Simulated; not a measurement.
Entries from a set of simulations; values are calculated unless marked as measured.

**TaC (Fm-3m): thermal expansion from first principles**

It takes space group Fm-3m (No. 225, cubic). The conventional cell has a = 4.444 Å, b = 4.444 Å, c = 4.444 Å, α = 90.00°, β = 90.00°, γ = 90.00°. Ta has 6 C at 2.22 Å nearest. C has 6 Ta at 2.22 Å nearest. Farther neighbours are not listed.

```
method                                           : DFT PBE+D3(BJ), scalar-relativistic, plane waves, PAW
program                                          : unnamed code
settings of one run                              : cutoff 487.2 eV, 16×16×16 k-mesh, Methfessel-Paxton occupations, smearing width 0.2 eV, highest temperature 1200 K, 4×4×4 q-mesh
cost                                             : 4 runs, 25 min in all on 4 threads of Arm Neoverse V1, shared host (the runs of this entry)
notes                                            : The database entry behind the starting cell differs from later determinations by our own check (0.1 to 0.3 % short, probably kX units). The program’s warnings: thermal expansion settings.
settings of these figures                        : PBE+D3(BJ), 487.2 eV, k 16×16×16, q 4×4×4
volume expansion coefficient at 298 K            : 16.28 1e-6/K
C_P at 298 K                                     : 18.62 J/mol-atom/K
entropy at 298 K                                 : 20.73 J/mol-atom/K
isothermal bulk modulus at 298 K                 : 327.1 GPa
Grüneisen parameter at 298 K                     : 1.923
volume at 298 K                                  : 11.06 Å³/atom
principal linear expansion coefficients at 298 K : 5.427, 5.427, 5.427 1e-6/K
```

Near room temperature TaC expands by 16.3 × 10⁻⁶/K in volume by PBE+D3(BJ), with C_P = 18.6 J/(mol K) per mole of atoms and B_T = 327 GPa. C_P at room temperature is 75 % of the classical 3R an atom, so the stiffest modes are still partly frozen out. In this metal the study includes the electrons' free energy, which adds a term that grows with temperature, so the heat capacities need not level off at 3R.

[Logs are printed without paths, hosts, clocks, repeated set-up lines and the standing remarks that a program may print on its own settings, such as how far it seeks lower states.]

[Hosts, paths, dates, database ids (printed as entryN), source tags and the programs' standing remarks are cut or masked in the printed files.]

[A step with changed settings may run another functional than the one named; its input shows which.]
